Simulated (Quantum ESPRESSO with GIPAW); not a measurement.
# From 31P NMR to local structure in BPO4

A crystal of composition BPO4 (one database entry, not always the ambient form) has the 31P spectrum and parameters below, calculated by GIPAW (PBEsol; shifts against H3PO4 85%, scatter of the reference line 0.9 ppm; spans on the shift scale).

Simulated spectrum, 31P MAS at 40 kHz, 14.1 T (243.2 MHz), lines broadened by 1.2 ppm; rigid lattice, with dipolar and J couplings left out: a single narrow line at -28.8 ppm.

```
line  δ_iso (ppm)  relative area  span (ppm)  skew
   A        -28.8              1        12.4  1.00
```

What coordination and symmetry does each P site have?

A: skew ±1 point to an axis of order three or more.  The structure behind these values (space group I-4; other structures could give like values):

| line | surroundings | neighbours | bonds (Å) | site symmetry |
| --- | --- | --- | --- | --- |
| A | PO4, Q4(4B) | 4 | 1.541 | -4 |

Wall times in the study that this comes from, which may hold more runs than are used here (PBEsol, BPO4, 6 atoms, k-mesh 6×6×6, cutoff 55 Ry), all on 4 MPI ranks of Arm Neoverse V1, shared host:

| program | run | wall time |
| --- | --- | --- |
| Quantum ESPRESSO's pw.x | SCF | 62 s |
| Quantum ESPRESSO's gipaw.x | NMR shieldings | 6.5 min |

Each time is that of one step. Some steps read the files of earlier runs, which need not all be listed here.

[Banner, clock, file and message-heading lines were taken out of the pw.x and gipaw.x logs.]

[Logs are printed without paths, hosts, clocks, repeated set-up lines and the standing remarks that a program may print on its own settings, such as how far it seeks lower states.]

[Hosts, paths, dates, database ids (printed as entryN), source tags and the programs' standing remarks are cut or masked in the printed files.]

[This study's Quantum ESPRESSO runs used a patched development version (8.0dev).]
